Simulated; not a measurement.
# K2TiF6 (P-3m1):H_F, thermodynamic levels from a 54-atom cell

Charge states of H_F in K2TiF6 (P-3m1), set against the band edges. Model: a cell of 54 host atoms with 1 F taken out and 1 H put in.

Program: an electronic-structure code. Level of theory: place-levels on PBEsol runs: charge-transition levels and formation energies with image-charge correction and potential alignment at the atomic sites. Results are calculated unless marked as measured.

## Step 1: The structure

The cell holds 54 atoms: 12 K, 6 Ti, 35 F and 1 H. Its edges and angles: a = 9.892 Å, b = 9.892 Å, c = 9.271 Å, α = 90.0°, β = 90.0°, γ = 120.0°. It derives from K2TiF6 (space group P-3m1). Nearest the centre at fractional (0.667, 0.490, 0.387): H15 at 0.00 Å, Ti36 at 1.87 Å, F50 at 2.60 Å, F48 at 2.60 Å, F17 at 2.69 Å, F12 at 2.69 Å, K6 at 2.81 Å, K1 at 2.88 Å.

As a file:

```xyz
54
Lattice="8.5671 4.9462 0.0000 -8.5671 4.9462 0.0000 0.0000 0.0000 9.2708" Properties=species:S:1:pos:R:3 pbc="T T T"
K    -5.7114    3.2975    3.2439
K     0.0000    3.2975    3.2439
K     5.7114    3.2975    3.2439
K    -2.8557    1.6487    1.3915
K     2.8557    1.6487    1.3915
K     0.0000    6.5950    1.3915
Ti    0.0000    0.0000    0.0000
Ti   -2.8557    4.9462    0.0000
Ti    2.8557    4.9462    0.0000
F     1.3456    0.7769    3.5904
F    -1.5101    5.7231    3.5904
F     4.2013    5.7231    3.5904
F    -1.3456    0.7769    3.5904
F    -4.2013    5.7231    3.5904
H     1.5101    5.7231    3.5904
F    -2.8557    3.3924    3.5904
F     2.8557    3.3924    3.5904
F     0.0000    8.3386    3.5904
F     0.0000    1.5538    1.0450
F    -2.8557    6.5000    1.0450
F     2.8557    6.5000    1.0450
F    -4.2013    4.1693    1.0450
F     1.5101    4.1693    1.0450
F     7.2215    4.1693    1.0450
F    -7.2215    4.1693    1.0450
F    -1.5101    4.1693    1.0450
F     4.2013    4.1693    1.0450
K    -5.7114    3.2975    7.8793
K     0.0000    3.2975    7.8793
K     5.7114    3.2975    7.8793
K    -2.8557    1.6487    6.0269
K     2.8557    1.6487    6.0269
K     0.0000    6.5950    6.0269
Ti    0.0000    0.0000    4.6354
Ti   -2.8557    4.9462    4.6354
Ti    2.8557    4.9462    4.6354
F     1.3456    0.7769    8.2258
F    -1.5101    5.7231    8.2258
F     4.2013    5.7231    8.2258
F    -1.3456    0.7769    8.2258
F    -4.2013    5.7231    8.2258
F     1.5101    5.7231    8.2258
F    -2.8557    3.3924    8.2258
F     2.8557    3.3924    8.2258
F     0.0000    8.3386    8.2258
F     0.0000    1.5538    5.6804
F    -2.8557    6.5000    5.6804
F     2.8557    6.5000    5.6804
F    -4.2013    4.1693    5.6804
F     1.5101    4.1693    5.6804
F     7.2215    4.1693    5.6804
F    -7.2215    4.1693    5.6804
F    -1.5101    4.1693    5.6804
F     4.2013    4.1693    5.6804
```

Known beforehand: the electronic dielectric constant, (2.35, 2.35, 2.30), and the static one, (9.46, 9.46, 10.69), from a response run on this crystal (DFPT, PBEsol) at that run's own cell.

The cell's shortest repeat is 9.3 Å.

## Step 2: Charge states

Levels follow from differences of total energies between charge states, each relaxed by itself.

Random displacements of about 0.05 Å break the site symmetry at the start, so that the relaxation can reach a distorted minimum if there is one. Forces are taken at one point at (¼, ¼, ¼). The cell holds 1 electron more than the neutral one, with a uniform background that keeps it neutral on the whole. The electron count is odd, so at least one spin is unpaired; this run locks the moment at 1 μB.

The sampling was tested on the host first: at the k-points planned (1x1x1 shifted 0.25 0.25 0.25) its energy lies 0.000 eV an atom from the dense-mesh value, under the bound of 0.02 eV set for this test; that bounds the host's error, not the defect's.

One state's input; the others differ in charge, spin, start and seed, and in occupations where the table says so.

File qm1_M1.relax/input.yaml:

```yaml
crystal:
  lattice:
    - [8.56710139, 4.94621829, 0.0]
    - [-8.56710139, 4.94621829, 0.0]
    - [0.0, 0.0, 4.63539788]
  atoms:
    - { symbol: K, position: [0.0, 0.66666667, 0.69981213] }
    - { symbol: K, position: [0.33333333, 0.33333333, 0.69981213] }
    - { symbol: K, position: [0.66666667, 0.0, 0.69981213] }
    - { symbol: K, position: [0.0, 0.33333333, 0.30018787] }
    - { symbol: K, position: [0.33333333, 0.0, 0.30018787] }
    - { symbol: K, position: [0.66666667, 0.66666667, 0.30018787] }
    - { symbol: Ti, position: [0.0, 0.0, 0.0] }
    - { symbol: Ti, position: [0.33333333, 0.66666667, 0.0] }
    - { symbol: Ti, position: [0.66666667, 0.33333333, 0.0] }
    - { symbol: F, position: [0.15707123, 0.0, 0.77455413] }
    - { symbol: F, position: [0.49040457, 0.66666667, 0.77455413] }
    - { symbol: F, position: [0.8237379, 0.33333333, 0.77455413] }
    - { symbol: F, position: [0.0, 0.15707123, 0.77455413] }
    - { symbol: F, position: [0.33333333, 0.8237379, 0.77455413] }
    - { symbol: F, position: [0.66666667, 0.49040457, 0.77455413] }
    - { symbol: F, position: [0.1762621, 0.50959543, 0.77455413] }
    - { symbol: F, position: [0.50959543, 0.1762621, 0.77455413] }
    - { symbol: F, position: [0.84292877, 0.84292877, 0.77455413] }
    - { symbol: F, position: [0.15707123, 0.15707123, 0.22544587] }
    - { symbol: F, position: [0.49040457, 0.8237379, 0.22544587] }
    - { symbol: F, position: [0.8237379, 0.49040457, 0.22544587] }
    - { symbol: F, position: [0.1762621, 0.66666667, 0.22544587] }
    - { symbol: F, position: [0.50959543, 0.33333333, 0.22544587] }
    - { symbol: F, position: [0.84292877, 0.0, 0.22544587] }
    - { symbol: F, position: [0.0, 0.84292877, 0.22544587] }
    - { symbol: F, position: [0.33333333, 0.50959543, 0.22544587] }
    - { symbol: F, position: [0.66666667, 0.1762621, 0.22544587] }
  supercell: [1, 1, 2]
  defects: [{ substitution: { at: 14, symbol: H } }]
total_charge: -1
basis:
  ecutwfc: 420
  xc_grid: 2
hamiltonian:
  xc: pbesol
kpoints:
  mp_grid: { grid: [1, 1, 1], shift: [0.25, 0.25, 0.25] }
magnetization:
  spin_polarized: true
  initial_magnetization: 1
  spin_locking: { lock_magnetization: hard }
scf:
  occupations: { method: fixed }
  max_iter: 60
output:
  forces: true
  charged_corrections: { epsilon: [2.35, 2.35, 2.3], static_epsilon: [9.46, 9.46, 10.69] }
relax:
  f_tol: 0.02
  max_steps: 80
  random_displacement: { amplitude: 0.05, seed: 6685 }
checkpoint:
  write: "../qm1_M1.relax.run"
  compress: false
  write_wavefunctions: true
  write_every: 100000
```

Launch:

```console
$ dft run input.yaml --threads 4 --pin off --max-ram 7536MiB --backend cpu --events-out ev --progress --plain --runs-dir out
```

The relaxed structure is kept and the sampling changed to a 2×2×2 shifted mesh.

The run of this state that the levels use, under PBEsol:

File qm1_M1.point/input.yaml:

```yaml
crystal:
  checkpoint: "../qm1_M1.relax.run"
  host: checkpoint
total_charge: -1
basis:
  ecutwfc: 420
  xc_grid: 2
hamiltonian:
  xc: pbesol
kpoints:
  mp_grid: { grid: [2, 2, 2], shift: [0.5, 0.5, 0.5] }
magnetization:
  spin_polarized: true
  initial_magnetization: 1
  spin_locking: { lock_magnetization: hard }
scf:
  occupations: { method: fermi_dirac, width: 0.01 }
  max_iter: 60
output:
  forces: true
  eigenvalues: true
  charged_corrections:
    epsilon: [2.35, 2.35, 2.3]
    static_epsilon: [9.46, 9.46, 10.69]
    defect_position: [0.666667, 0.490405, 0.387277]
  eigenstates: { localisation: true }
  populations: true
  efg: {}
  band_densities: [{ bands: [v1, v1] }, { bands: [c1, c1] }]
  write_density: true
  write_potential: true
  volumetric_format: npy
checkpoint:
  read: "../qm1_M1.relax.run"
  write: "../qm1_M1.point.run"
  compress: false
  write_wavefunctions: false
  write_every: 100000
```

Relaxations under PBEsol at one point at (¼, ¼, ¼); times on 4 threads of Arm Neoverse V2, shared host:

| charge | moment (μB) | occupations | outcome | steps | largest displacement against the far atoms (Å) | time |
| --- | --- | --- | --- | --- | --- | --- |
| −1 | 1 | fixed | converged | 11 | 0.09 | 11 min |
| 0 | 0 | fixed | converged | 6 | 0.11 | 58 s |
| +1 | 1 | fixed | converged | 31 | 2.29 | 11 min |

Single points under PBEsol at a 2×2×2 shifted mesh; times on 4 threads of Arm Neoverse V2, shared host:

| charge | moment (μB) | occupations | outcome | time |
| --- | --- | --- | --- | --- |
| −1 | 1 | fermi-dirac | converged | 4.6 min |
| 0 | 0 | fermi-dirac | converged | 47 s |
| +1 | 1 | fermi-dirac | converged | 2.3 min |

Distances (Å) from H15 to the nearest atoms after relaxation with PBEsol:

| charge | moment (μB) | 1. | 2. | 3. | 4. | 5. | 6. |
| --- | --- | --- | --- | --- | --- | --- | --- |
| −1 | 1 | Ti 1.80 | F 2.51 | F 2.52 | F 2.58 | F 2.61 | K 2.89 |
| 0 | 0 | Ti 1.79 | F 2.51 | F 2.51 | F 2.56 | F 2.57 | K 2.87 |
| +1 | 1 | F 1.09 | F 1.20 | F 2.46 | Ti 2.69 | Ti 2.76 | K 2.78 |

## Step 3: Placing the levels, PBEsol

A charged cell interacts with its images and the background, and its potential has another zero than the host's. place-levels removes the first by a point-charge model, screened by the static dielectric constant since the ions have relaxed around the charge, and the second by comparing potentials at atoms far from the defect.

The host is a run of the defect-free crystal in the same cutoffs, grids and k-points, so that basis and sampling errors cancel in part in the differences. Its band edges come from a run of the primitive cell that searches the zone for them. The host is run in a cell of 27 atoms on a matching mesh. Chemical potentials are energies per atom of F (F2 molecule) and H (H2 molecule), run with the same functional and cutoff.

File levels.point.yaml:

```yaml
host:
  run: host.point.run
  levels_from: { run: edges.point.run }
states: [qm1_M1.point.run, q0.point.run, qp1_M1.point.run]
geometry_from:
  qm1_M1.point.run: qm1_M1.relax.run
  q0.point.run: q0.relax.run
  qp1_M1.point.run: qp1_M1.relax.run
  host.point.run: host.relax.run
chemical_potentials:
  F:
    energy: -797.642924
    dataset: <sha256 of the dataset>
  H:
    energy: -15.609288
    dataset: "<sha256 of the dataset>"
epsilon: [2.35, 2.35, 2.3]
static_epsilon: [9.46, 9.46, 10.69]
vertical:
  - { from: qm1_M1.point.run, to: qm1_M1.point_neutral.run }
```

Launch:

```console
$ dft place-levels levels.point.yaml -- --threads 4 --pin off --max-ram 7536MiB
```

Numbers of over 12 decimals in the logs are rounded to 6 here.

Log:

```text
[... repeated set-up lines and file paths are left out, and long positions are rounded to six places ...]
(+1/0) 3.230 eV above the valence edge, 1.777 eV under the conduction edge
(0/-1) 5.007 eV above the valence edge (+5.166 eV without the band-filling correction), 0.000 eV under the conduction edge
formation energy of charge +1: +1.567 eV with the Fermi level at the valence edge
formation energy of charge 0: +4.796 eV with the Fermi level at the valence edge
formation energy of charge -1: +9.803 eV with the Fermi level at the valence edge
vertical -1 to 0: no energy, since no alignment is typed
  the change from vertical[0].from (qm1_M1.point.run) to vertical[0].to (qm1_M1.point_neutral.run): by its potential at epsilon [2.35, 2.35, 2.3] it stands at 0.157 0.796 0.016, with an rms radius of about 6.2 Å (3.6 3.5 3.6 Å across the planes of the cell's [...]
  edges by pbesol of host.levels_from (edges.point.run), its mesh sampled to repeats of 27.81 Å (the valence edge +0.006 eV and the conduction edge -0.024 eV from those of the host's own run), gap 5.007 eV; the host is sampled to repeats of 19.78 Å
  the defect's cells are sampled to repeats of 19.78 Å, like sampling
  charge +1: -61145.8225 eV with its correction of +0.150 eV, at epsilon [9.46, 9.46, 10.69], aligned at sites: -0.0762 eV, mean over 31 atomic sites at or beyond 4.64 Å from the defect at [0.6667, 0.4904, 0.3873], with -0.006105 for the charge's moments and [...]
  charge 0: +0.000 eV for its dipole among its images, +0.000 omitted
  charge -1: -61134.2090 eV with its correction of +0.158 eV, at epsilon [9.46, 9.46, 10.69], aligned at sites: +0.0683 eV, mean over 31 atomic sites at or beyond 4.64 Å from the defect at [0.6667, 0.4904, 0.3873], with +0.000000 for the charge's moments and [...]
  states[0] (qm1_M1.point.run): levels filled in part (TS 0.016 eV): its energy is of no whole electron's
  of states[2] (qp1_M1.point.run): how wide its charge is, is not read beside other atoms or cores, and a band state would take no correction. [...]
  of states[1] (q0.point.run): its displacements don't fall off away from the defect: farther atoms stand 0.02 Å off the host's places. [...]
  of states[0] (qm1_M1.point.run): it parts from the run at its places by a charge that spreads by about 3.6 Å along one vector (1.5 Å or more is wide), by its potential at epsilon [2.35, 2.35, 2.3], taken for that of held ions (one typed too small widens [...]
  vertical[0].from (qm1_M1.point.run): levels filled in part (TS 0.016 eV): its energy is of no whole electron's
  of vertical[0].from (qm1_M1.point.run): its displacements don't fall off away from the defect: farther atoms stand 0.022 Å off the host's places. [...]
  of vertical[0].to (qm1_M1.point_neutral.run): its displacements don't fall off away from the defect: farther atoms stand 0.022 Å off the host's places. [...]
```

The job ended after 0.26 s (4 threads of Arm Neoverse V2, shared host).

Under PBEsol the gap is 5.01 eV, (+1/0) 3.23, (0/−1) 5.01 (with band filling) eV.

Levels between the charges placed, in eV above the valence top:

|  | gap (eV) | (+1/0) | (0/−1) |
| --- | --- | --- | --- |
| PBEsol | 5.01 | 3.23 | 5.01 |

Corrections by state:

| charge | moment (μB) | image terms and alignment (eV) | band filling (eV) | ε used | over the lowest of its charge, as the program ranks them, band filling apart (eV) |
| --- | --- | --- | --- | --- | --- |
| +1 | 1.0 | 0.150 | - | principal values (9.46, 9.46, 10.69) | 0.000 |
| 0 | 0.0 | 0.000 | - | - | 0.000 |
| −1 | 1.0 | 0.158 | -0.159 | principal values (9.46, 9.46, 10.69) | 0.000 |

The charged structures listed were also run neutral, and place-levels reads from each pair, by the potential or the spins, how wide the charge is by which they differ; that can be the carrier of either run.

| charge | rms radius (Å) | spread where it is widest against the cell (Å) | wide from (Å) | reading |
| --- | --- | --- | --- | --- |
| −1 | 6.2 | 3.57 | 1.48 | wide |

The neutral runs of these pairs need not share the spin of the lowest neutral state, and very wide values only mean spread over the cell.

From the program's caveats on the states, each cut to its opening words:

- charge +1 (1 μB): how wide its charge is, is not read beside other atoms or cores, and a band state would take no correction
- charge +1 (1 μB): its alignment with the host at atomic sites is doubtful: the mean over the far sites moves by +0.0672 eV from their farther parts to their nearer, more than [...]
- charge +1 (1 μB): the far atoms show a dipole or second moment of the defect's charge, for which the correction takes or leaves out 0.126 eV: further moments aren't read, and [...]
- charge +1 (1 μB): its displacements don't fall off away from the defect: farther atoms stand 0.092 Å off the host's places
- charge 0: its displacements don't fall off away from the defect: farther atoms stand 0.02 Å off the host's places
- charge −1 (1 μB): it parts from the run at its places by a charge that spreads by about 3.6 Å along one vector (1.5 Å or more is wide), by its potential at epsilon [2.35, 2.35, [...]
- charge −1 (1 μB): a band-filling correction moves a carrier to the host's band edge, which changes its energy by -0.159 eV
- charge −1 (1 μB): its displacements don't fall off away from the defect: farther atoms stand 0.022 Å off the host's places

(Continued in part 2 of 2.)

[Logs are printed without paths, hosts, clocks, repeated set-up lines and the standing remarks that a program may print on its own settings, such as how far it seeks lower states.]

[Hosts, paths, dates, database ids (printed as entryN), source tags and the programs' standing remarks are cut or masked in the printed files.]

[Where a table of states has a column of steps, it counts the stored structures, which are thinned; the runs took as many ionic steps or more.]

[A defect's name tells the site on which it was built; relaxed atoms can leave that site.]

[For some hosts the program warned that the k-mesh of the response run may be too coarse for force constants and the static dielectric constant; such warnings are not shown here.]
